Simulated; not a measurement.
## BaTiO3: what the settings do to the optical spectrum

Aim: to see which settings the spectrum of BaTiO3 depends on, and what each costs.

Main program and level: unnamed code; DFT, PBE, plane-wave PAW, default files, scalar-relativistic, independent-particle optical response without local fields.

## Step 1: The starting structure

Symmetry: Pm-3m, No. 221, cubic system. The conventional cell has a = 4.006 Å, b = 4.006 Å, c = 4.006 Å, α = 90.00°, β = 90.00°, γ = 90.00°. Nearest to Ba lie 12 O at 2.83 Å. Ti has 6 O at 2.00 Å nearest. O has 2 Ti at 2.00 Å and 4 Ba at 2.83 Å nearest. Farther neighbours and most contacts between anions are not listed.

## Step 2: Spectrum

With the density converged, the vertical transitions are summed over the zone.

input.yaml

```yaml
crystal:
  lattice:
    - [4.006, 0.0, 0.0]
    - [0.0, 4.006, 0.0]
    - [0.0, 0.0, 4.006]
  atoms:
    - { symbol: Ba, position: [0.5, 0.5, 0.5] }
    - { symbol: Ti, position: [0.0, 0.0, 0.0] }
    - { symbol: O, position: [0.0, 0.0, 0.5] }
    - { symbol: O, position: [0.0, 0.5, 0.0] }
    - { symbol: O, position: [0.5, 0.0, 0.0] }
kpoints:
  mp_grid: { grid: [6, 6, 6] }
scf:
  occupations: { method: fixed }
hamiltonian:
  xc: pbe
  pseudopotentials: { kind: paw }
output:
  optics:
    e_range: [0, 20]
    de: 0.05
    sigma: 0.1
    nscf_kmesh: { grid: [6, 6, 6] }
    bands: { spectra_wanted_up_to: 20 }
```

Command:

```
> dft run input.yaml --threads 4 --pin off --max-ram 8192MiB --backend cpu --events-out ev --progress --plain --runs-dir out
```

Numbers of over 12 decimals in the logs are rounded to 6 here.

The program printed:

```text
[...]
Crystal: 5 atoms, lattice volume = 64.288 Å³
Basis set: ecut = 420 eV, 1237 PW (Γ)
Bands: 25, of which v1, the nominal top of the filled ones, is band 20 counted from 1 (19 counted from 0)
[...]
Space group: Pm-3m (ITA 221), of the structure as read, at distance tolerance 4.0e-5 Å
k-points: 20 of 216
[...]
preconditioner: auto → Resta (q_TF=auto, 2.521 Å⁻¹)  ε∞=5.9  [insulator: Δε(μ)=1.791 eV  Ē_g=11.812 eV  n_scr=18 (ndim 8)  ℏωp=26.2 eV  f_vac=0.000  ε∞_Penn≈5.9]
[...]
SCF 1 converged in 9 iterations: F = -10159.562211 eV  dr2 = 1.75e-12
[...]
SCF converged after 9 iterations
Free energy (F): -10159.562211 eV
[...]
Fermi energy:    10.266221 eV
[...]
(head of the table of spectra)
# eps_inf(xx yy zz) = 6.835519 6.835519 6.835519
# eps_inf_bands = all
# eps_inf_summed_bands(xx yy zz) = 6.755895 6.755895 6.755895
# eps_inf_completed(xx yy zz) = 6.835519 6.835519 6.835519
# k_sum = mesh_cells
# eps2_relative_error = 0.0012
# eps_inf_relative_error = 0.0039
# f_sum_n_eff(xx yy zz) = 26.481753 26.481753 26.481753 of n_electrons = 40.000000
# f_sum_n_eff_momentum_only(xx yy zz) = 23.097170 23.097170 23.097170
# n_bands = 56
# n_bands_set_by = photon_energy
# valid_up_to_ev = 26.979142
# evaluated_top_ev = 87.950000
# all_electron_strengths = true
# band_completion = completed
# lanczos_steps = 7
# wanted_up_to_ev = 20.000000
# change_inside_cells = 0.0009 (estimated)
```

Run time: 14 s. Hardware: 4 threads of Intel Xeon Platinum 8259CL at 2.50GHz (Skylake/Cascade Lake), shared host; peak memory 0.87 GiB; 51 s of CPU time.

Numbers from this step:

| Property | Result |
| --- | --- |
| electronic dielectric constant ε∞, mean over x, y and z (by symmetry where fewer were run) | 6.836 |
| absorption onset, first axis (α over 10⁴ cm⁻¹, or the direct gap if that lies higher) | 1.933 eV |
| main peak of Im epsilon, first axis | 4.251 eV |
| centre of weight of the strongest loss peak in the window | 13.36 eV |
| photocurrent from vertical transitions in a film 500 nm thick on a perfect mirror (two passes), AM1.5G, no front reflection, all carriers collected | 15.83 mA/cm² |
| least direct gap on the mesh | 1.913 eV |
| bands summed | 56 |
| spectra valid up to | 26.98 eV |
| program's estimate of the k-sum error in Im epsilon | 0.12 % |
| electrons in the f-sum | 26.48 |

Im ε, any direction against photon energy; read off at these points:

```csv
photon energy (eV),"Im ε, any direction"
1.50,0
2.00,0.578
2.50,2.53
3.00,4.12
3.50,6.42
4.00,9.59
4.25,9.84
4.50,5.57
5.00,3.56
5.50,2.77
6.00,2.52
6.50,4.08
7.00,4.64
7.50,3.59
8.00,3.83
8.50,5.06
8.80,5.41
9.00,4.80
9.50,4.09
10.00,4.71
10.50,4.44
11.00,3.58
11.50,2.75
12.00,2.68
12.50,1.35
13.00,1.17
13.50,0.999
14.00,0.768
14.50,0.399
15.00,0.446
15.50,1.27
16.00,1.16
16.50,1.31
17.00,2.10
17.50,2.72
18.00,4.14
18.50,4.65
19.00,5.05
19.50,3.04
20.00,2.22
```

The most distinct maxima of the Im ε, any direction lie at 4.25, 7.00, 8.80 and 19.05 eV, the highest at 4.25 eV. 

## Step 3: Spin-orbit coupling

Does spin-orbit coupling matter here? It needs spinor wave functions, so it costs several times more.

This step: DFT, PBE, plane-wave PAW, default files, with spin-orbit coupling, independent-particle optical response without local fields.

Changes to input.yaml since step 2:

```diff
@@ -17,3 +17,6 @@
   xc: pbe
-  pseudopotentials: { kind: paw }
+  pseudopotentials: { kind: paw_fr }
+magnetization:
+  noncollinear: true
+  spin_orbit: true
 output:
```

The program printed:

```text
[...]
Crystal: 5 atoms, lattice volume = 64.288 Å³
Basis set: ecut = 420 eV, 1237 PW (Γ)
Bands: 50, of which v1, the nominal top of the filled ones, is band 40 counted from 1 (39 counted from 0)
[...]
k-points: 20 of 216
[...]
SCF 1 converged in 12 iterations: F = -10164.396732 eV  dr2 = 2.72e-13
[...]
SCF converged after 12 iterations
Magnetization: |M| = 0.0000 μB,  M = (+0.0000, +0.0000, +0.0000) μB
[...]
Free energy (F): -10164.396732 eV
[...]
Fermi energy:    10.270669 eV
[...]
(head of the table of spectra)
# eps_inf(xx yy zz) = 6.836507 6.836507 6.836507
# eps_inf_bands = all
# eps_inf_summed_bands(xx yy zz) = 6.753123 6.753123 6.753123
# eps_inf_completed(xx yy zz) = 6.836507 6.836507 6.836507
# k_sum = mesh_cells
# eps2_relative_error = 0.0012
# eps_inf_relative_error = 0.0039
# f_sum_n_eff(xx yy zz) = 26.294220 26.294220 26.294220 of n_electrons = 40.000000
# f_sum_n_eff_momentum_only(xx yy zz) = 22.937945 22.937945 22.937945
# n_bands = 110
# n_bands_set_by = photon_energy
# valid_up_to_ev = 26.678861
# evaluated_top_ev = 87.350000
# all_electron_strengths = true
# band_completion = completed
# lanczos_steps = 7
# wanted_up_to_ev = 20.000000
# change_inside_cells = 0.0010 (estimated)
```

The job ended after 86 s (4 threads; peak memory 2.1 GiB).

Numbers from this step:

* electronic dielectric constant ε∞, mean over x, y and z (by symmetry where fewer were run): 6.837
* absorption onset, first axis (α over 10⁴ cm⁻¹, or the direct gap if that lies higher): 1.921 eV
* main peak of Im epsilon, first axis: 4.238 eV
* centre of weight of the strongest loss peak in the window: 13.25 eV
* photocurrent from vertical transitions in a film 500 nm thick on a perfect mirror (two passes), AM1.5G, no front reflection, all carriers collected: 16.58 mA/cm²
* least direct gap on the mesh: 1.855 eV
* bands summed: 110
* spectra valid up to: 26.68 eV
* electrons in the f-sum: 26.29

The runs together. Im ε against photon energy; read off at these points:

| photon energy (eV) | base run | spin-orbit coupling |
| --- | --- | --- |
| 1.50 | 0 | 0 |
| 2.00 | 0.578 | 0.582 |
| 2.50 | 2.53 | 2.53 |
| 3.00 | 4.12 | 4.12 |
| 3.50 | 6.42 | 6.42 |
| 4.00 | 9.59 | 9.64 |
| 4.25 | 9.84 | 9.91 |
| 4.50 | 5.57 | 5.63 |
| 5.00 | 3.56 | 3.56 |
| 5.50 | 2.77 | 2.78 |
| 6.00 | 2.52 | 2.54 |
| 6.50 | 4.08 | 4.05 |
| 7.00 | 4.64 | 4.62 |
| 7.50 | 3.59 | 3.61 |
| 8.00 | 3.83 | 3.83 |
| 8.50 | 5.06 | 5.08 |
| 8.80 | 5.41 | 5.34 |
| 9.00 | 4.80 | 4.99 |
| 9.50 | 4.09 | 4.07 |
| 10.00 | 4.71 | 4.70 |
| 10.50 | 4.44 | 4.29 |
| 11.00 | 3.58 | 3.56 |
| 11.50 | 2.75 | 2.85 |
| 12.00 | 2.68 | 2.63 |
| 12.50 | 1.35 | 1.40 |
| 13.00 | 1.17 | 1.10 |
| 13.50 | 0.999 | 0.879 |
| 14.00 | 0.768 | 0.801 |
| 14.50 | 0.399 | 0.573 |
| 15.00 | 0.446 | 0.844 |
| 15.50 | 1.27 | 1.32 |
| 16.00 | 1.16 | 1.16 |
| 16.50 | 1.31 | 1.33 |
| 17.00 | 2.10 | 1.87 |
| 17.50 | 2.72 | 3.33 |
| 18.00 | 4.14 | 4.02 |
| 18.50 | 4.65 | 3.95 |
| 19.00 | 5.05 | 3.11 |
| 19.50 | 3.04 | 3.53 |
| 20.00 | 2.22 | 2.85 |

ε∞ stays at 6.84, the least direct gap goes from 1.91 to 1.86 eV, the onset goes from 1.93 to 1.92 eV and the main peak goes from 4.25 to 4.24 eV, at 6.0 times the base run's time.

## Step 4: Results

| Quantity | Value |
| --- | --- |
| electronic dielectric constant ε∞, mean over x, y and z (by symmetry where fewer were run) (independent particles) | 6.84 |
| absorption onset, first axis (α over 10⁴ cm⁻¹, or the direct gap if that lies higher) | 1.93 eV |
| main peak of Im epsilon, first axis | 4.25 eV |
| centre of weight of the strongest loss peak in the window, first axis | 13.4 eV |
| photocurrent from vertical transitions in a film 500 nm thick on a perfect mirror (two passes), AM1.5G, no front reflection, all carriers collected | 15.8 mA/cm² |

ε∞ changes by under 1 % in “spin-orbit coupling”. Absorption passes 10⁴ cm⁻¹ from the direct gap on, 1.91 eV, inside the visible range. Excitons and phonon-assisted transitions are missing, and so are local fields; PBE gaps are as a rule too small, which pulls the onset down and ε∞ up. In the base run ε includes the program's bounded estimate of what the bands above those summed add. Spin-orbit coupling is left out of the base run although heavy atoms are present.

[Logs are printed without paths, hosts, clocks, repeated set-up lines and the standing remarks that a program may print on its own settings, such as how far it seeks lower states.]

[Hosts, paths, dates, database ids (printed as entryN), source tags and the programs' standing remarks are cut or masked in the printed files.]
